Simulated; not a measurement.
# MgCl2 (model structure): what the settings do to the optical spectrum, part 2 of 2

How far do the settings move the optical read-outs of MgCl2 (model structure)? The cell was made here by substitution or stacking, whether or not such a phase is known.

DFT, PBE, plane-wave PAW, default files, scalar-relativistic, independent-particle optical response without local fields.

So far. Step 4 (Sum at the mesh points, 15×15×1): The static polarisability stays at 1.05 Å and the least direct gap stays at 5.97 eV, in 58 % of the base run's time. Step 5 (Biaxial strain, x +2.0 %, y +2.0 %): The static polarisability goes from 1.05 to 1.03 Å, the least direct gap goes from 5.97 to 5.78 eV, the onset goes from 5.97 to 5.78 eV and the strongest peak goes from 11.1 to 11.0 eV, at about the same cost.

## (7) Uniaxial strain, x +2.0 %

The input, input.yaml:

```yaml
crystal:
  lattice:
    - [3.7498324275, 0.0067303222, 0.0]
    - [1.8683299219, 3.1873374289, 0.0]
    - [0.0, 0.0, 17.74]
  atoms:
    - { symbol: Cl, position: [0.0004710623, -0.0012090596, 0.5773535801] }
    - { symbol: Cl, position: [0.3338707644, 0.332195093, 0.4226464199] }
    - { symbol: Mg, position: [0.6671709133, 0.6654930167, 0.5] }
kpoints:
  mp_grid: { grid: [8, 8, 1] }
scf:
  occupations: { method: fixed }
hamiltonian:
  xc: pbe
  pseudopotentials: { kind: paw }
output:
  optics:
    e_range: [0, 15]
    de: 0.05
    sigma: 0.1
    nscf_kmesh: { grid: [16, 16, 1] }
    bands: { spectra_wanted_up_to: 15 }
```

Command:

```sh
$ dft run input.yaml --threads 4 --pin off --max-ram 8192MiB --backend cpu --events-out ev --progress --plain --runs-dir out
```

Numbers of over 12 decimals in the logs are rounded to 6 here.

Output:

```text
[...]
Crystal: 3 atoms, lattice volume = 211.805 Å³
Basis set: ecut = 420 eV, 4147 PW (Γ)
Bands: 16, of which v1, the nominal top of the filled ones, is band 12 counted from 1 (11 counted from 0)
[...]
k-points: 34 of 64
[...]
SCF 1 converged in 8 iterations: F = -4088.399820 eV  dr2 = 2.13e-12
[...]
SCF converged after 8 iterations
Free energy (F): -4088.399820 eV
[...]
Fermi energy:    -5.072568 eV
[...]
(head of the table of spectra)
# eps_inf(xx yy zz) = 1.739911 1.735497 1.675407
# eps_inf_bands = all
# eps_inf_summed_bands(xx yy zz) = 1.727071 1.722649 1.662320
# eps_inf_completed(xx yy zz) = 1.739911 1.735497 1.675407
# k_sum = mesh_cells
# eps2_relative_error = 0.0007
# eps_inf_relative_error = 0.0042
# f_sum_n_eff(xx yy zz) = 13.064457 13.065302 13.015663 of n_electrons = 24.000000
# f_sum_n_eff_momentum_only(xx yy zz) = 16.876308 16.867243 16.802435
# n_bands = 45
# n_bands_set_by = photon_energy
# valid_up_to_ev = 19.563918
# evaluated_top_ev = 96.650000
# all_electron_strengths = true
# band_completion = completed
# lanczos_steps = 8
# wanted_up_to_ev = 15.000000
# change_inside_cells = 0.0004 (estimated)
```

Elapsed: 16 s, on 4 threads of AMD EPYC 9R45, shared host; peak memory 1.9 GiB; 61 s of CPU time.

This step gave:

```
static polarisability along x                         : 1.045 Å
onset (0.5 % absorbance, or the direct gap if higher) : 5.843 eV
strongest absorbance peak                             : 11.06 eV
peak absorbance                                       : 20.09 %
least direct gap on the mesh                          : 5.843 eV
bands summed                                          : 45
spectra valid up to                                   : 19.56 eV
program's estimate of the k-sum error in Im epsilon   : 0.07 %
electrons in the f-sum                                : 13.06
```

The atoms keep their fractional positions in the strained cell; they aren't relaxed.

The static polarisability goes from 1.05 to 1.04 Å, the least direct gap goes from 5.97 to 5.84 eV, the onset goes from 5.97 to 5.84 eV and the strongest peak stays at 11.1 eV, at about the same cost.

## (8) Scissors of 1.5 eV

A scissors shift moves all empty bands up rigidly, as a cheap stand-in for the quasiparticle correction.

input.yaml: that of step 7 with these lines changed.

```diff
@@ -2,4 +2,4 @@
   lattice:
-    - [3.7498324275, 0.0067303222, 0.0]
-    - [1.8683299219, 3.1873374289, 0.0]
+    - [3.6763063015, 0.0067303222, 0.0]
+    - [1.8316960018, 3.1873374289, 0.0]
     - [0.0, 0.0, 17.74]
@@ -21,2 +21,3 @@
     sigma: 0.1
+    scissors: 1.5
     nscf_kmesh: { grid: [16, 16, 1] }
```

Output:

```text
[...]
Crystal: 3 atoms, lattice volume = 207.652 Å³
Basis set: ecut = 420 eV, 4075 PW (Γ)
Bands: 16, of which v1, the nominal top of the filled ones, is band 12 counted from 1 (11 counted from 0)
[...]
k-points: 34 of 64
[...]
SCF 1 converged in 8 iterations: F = -4088.406755 eV  dr2 = 1.29e-12
[...]
SCF converged after 8 iterations
Free energy (F): -4088.406755 eV
[...]
Fermi energy:    -5.019049 eV
[...]
(head of the table of spectra)
# eps_inf(xx yy zz) = 1.645162 1.645151 1.597215
# eps_inf_bands = all
# eps_inf_summed_bands(xx yy zz) = 1.628024 1.628013 1.579393
# eps_inf_completed(xx yy zz) = 1.645162 1.645151 1.597215
# k_sum = mesh_cells
# eps2_relative_error = 0.0008
# eps_inf_relative_error = 0.0045
# f_sum_n_eff(xx yy zz) = 12.606225 12.605527 12.541953 of n_electrons = 24.000000
# f_sum_n_eff_momentum_only(xx yy zz) = 16.275005 16.274191 16.163849
# n_bands = 39
# n_bands_set_by = photon_energy
# valid_up_to_ev = 19.457293
# evaluated_top_ev = 96.750000
# all_electron_strengths = true
# band_completion = completed
# lanczos_steps = 9
# wanted_up_to_ev = 15.000000
# change_inside_cells = 0.0009 (estimated)
```

The job ended after 15 s (4 threads; peak memory 1.7 GiB; 57 s of CPU time).

Numbers from this step:

- static polarisability along x: 0.9108 Å
- onset (0.5 % absorbance, or the direct gap if higher): 7.474 eV
- strongest absorbance peak: 12.58 eV
- peak absorbance: 22.37 %
- least direct gap on the mesh: 7.474 eV
- bands summed: 39
- spectra valid up to: 19.46 eV
- program's estimate of the k-sum error in Im epsilon: 0.08 %
- electrons in the f-sum: 12.61

The absorbance of the free sheet has structure finer than the step of the table below, so its rows give means over 0.5 eV, whole bins alone (the curve runs from 0 to 15 eV). Peaks (eV: height): base run 8.40: 18.8, 9.85: 15.8, 11.10: 20.3, 13.80: 9.48; scissors of 1.5 eV 9.90: 21.4, 11.35: 17.7, 12.60: 22.3.

The runs together. The absorbance of the free sheet by photon energy; means over each step:

```csv
photon energy (eV),base run (%),scissors of 1.5 eV (%)
5.5,1.0e-4,0
6.0,1.30,0
6.5,2.22,0
7.0,2.31,1.3e-4
7.5,3.94,1.61
8.0,11.9,2.72
8.5,16.5,2.79
9.0,11.4,4.67
9.5,12.4,13.7
10.0,14.5,18.7
10.5,13.4,13.0
11.0,17.5,14.1
11.5,15.0,16.3
12.0,8.04,15.1
12.5,7.36,19.3
13.0,7.78,16.6
13.5,6.48,8.94
14.0,7.05,8.17
14.5,4.78,8.60
```

The static polarisability goes from 1.05 to 0.911 Å, the least direct gap goes from 5.97 to 7.47 eV, the onset goes from 5.97 to 7.47 eV and the strongest peak goes from 11.1 to 12.6 eV, at about the same cost.

## (9) Cost and result

Missteps, static runs and runs along another axis are left out of this table.

Times are for 4 threads of AMD EPYC 9R45, shared host. Results by setting:

```csv
no.,run,static polarisability along x (Å),least direct gap on the mesh (eV),time,memory (GiB)
1,spectrum,1.049,5.974,16 s,1.9
2,"sum at the mesh points, 15×15×1 (k not converged)",1.049,5.974,9 s,1.3
3,"biaxial strain, x +2.0 %, y +2.0 %",1.035,5.775,13 s,1.6
4,"uniaxial strain, x +2.0 %",1.045,5.843,16 s,1.9
5,scissors of 1.5 eV,0.9108,7.474,15 s,1.7
```

## (10) Results

```yaml
static_polarisability_along_x: 1.05 Å
onset_0p5_absorbance_or_the_direct_gap_if_higher: 5.97 eV
strongest_absorbance_peak: 11.1 eV
peak_absorbance: 20.3 %
```

The static polarisability, missteps apart, moves most in “scissors of 1.5 eV” (-13 %) and “biaxial strain, x +2.0 %, y +2.0 %” (-1 %). It changes by under 1 % in “uniaxial strain, x +2.0 %” and “sum at the mesh points, 15×15×1”. Lines 0.1 eV wide carry a tail of absorption under the direct gap, past the threshold already at 5.91 eV. Across the runs of step 9 the static polarisability along x runs from 0.911 Å (scissors of 1.5 eV) to 1.05 Å (sum at the mesh points, 15×15×1 (k not converged)), while the wall time spans a factor of 1.8. Excitons and phonon-assisted transitions are missing, and so are local fields; PBE gaps are as a rule too small, which pulls the onset down and the polarisability up. In the base run ε includes the program's bounded estimate of what the bands above those summed add. In the base run the cell is 17.7 Å high, and the in-plane polarisability is (ε − 1) times that height over 4π; a run in another cell uses its own height.

[Logs are printed without paths, hosts, clocks, repeated set-up lines and the standing remarks that a program may print on its own settings, such as how far it seeks lower states.]

[Hosts, paths, dates, database ids (printed as entryN), source tags and the programs' standing remarks are cut or masked in the printed files.]
